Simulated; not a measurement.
A series of runs on KSrYWO6 (F-43m).

```cif
data_structure
_symmetry_space_group_name_H-M 'P 1'
_symmetry_Int_Tables_number 1
_cell_length_a 5.9305
_cell_length_b 5.9305
_cell_length_c 5.9305
_cell_angle_alpha 60.000
_cell_angle_beta 60.000
_cell_angle_gamma 60.000
_cell_volume 147.49
loop_
_atom_site_label
_atom_site_type_symbol
_atom_site_fract_x
_atom_site_fract_y
_atom_site_fract_z
_atom_site_occupancy
K1 K 0.25000 0.25000 0.25000 1
Sr2 Sr 0.75000 0.75000 0.75000 1
Y3 Y 0.50000 0.50000 0.50000 1
W4 W 0.00000 0.00000 0.00000 1
O5 O 0.76724 0.23276 0.23276 1
O6 O 0.23276 0.76724 0.76724 1
O7 O 0.76724 0.76724 0.23276 1
O8 O 0.23276 0.23276 0.76724 1
O9 O 0.23276 0.76724 0.23276 1
O10 O 0.76724 0.23276 0.76724 1
```

The cell and positions are those that the Materials Project relaxed with its own functionals (PBE, PBE+U or r2SCAN), kept fixed. Spin-orbit coupling is left out unless a run names it.

Gaps on one mesh (4×4×4 mesh, 615 empty bands, screening to 150 eV, PAW set soft_1 files) as the start is changed. Program: an electronic-structure code.

| run | U (eV) | start gap (eV) | G0W0 gap (eV) |
| --- | --- | --- | --- |
| PBE | 0 | 2.462 | 3.776 |
| PBE+U(W-d,3) | 3 | 2.554 | 3.686 |
| PBE+U(W-d,8) | 8 | 2.784 | 3.502 |

**Question.** Fit the last column against U by a straight line and predict the withheld run, PBE+U(W-d,5) (U = 5). How good is the prediction?

Least squares: the means are x = 3.667 and y = 3.655 eV; Σ(x − x̄)(y − ȳ) = -1.125 and Σ(x − x̄)² = 32.67, so the slope is -0.03444.

G0W0: 3.781 −0.0344 x eV, with an r.m.s. residual of 0.006 eV. It predicts 3.609 eV; the run gave 3.618 eV, a miss of +0.009 eV, 3 % of the range of the series. The prediction is good.

The slopes are 0.041 (start) and -0.034 (G0W0) eV per unit.

Limits: not at the basis limit; no spin-orbit coupling.

Wall times in the study that this comes from, which may hold more runs than are used here (G0W0, KSrYWO6, 10 atoms, k-mesh 4×4×4, cutoff 420 eV, 615 empty bands, screening cutoff 150 eV, contour deformation), all on 1 × NVIDIA H100 80GB HBM3 (shared by up to 6 runs) with 2 threads of AMD EPYC 7R13 (Zen 3), shared host:

| level | runs | wall time |
| --- | --- | --- |
| PBE | 1 | 36 s |
| PBE+U | 3 | 44 to 84 s each |

[Paths, hosts, dates, memory and timing lines, banners, echoed tables and standing remarks are left out of the program output.]

[Logs are printed without paths, hosts, clocks, repeated set-up lines and the standing remarks that a program may print on its own settings, such as how far it seeks lower states.]

[Runs of the session that timed out or met a known fault of the program may be left out.]

[Cells called generated may have been cut or substituted from an entry of the Crystallography Open Database or the Materials Project.]

[Hosts, paths, dates, database ids (printed as entryN), source tags and the programs' standing remarks are cut or masked in the printed files.]
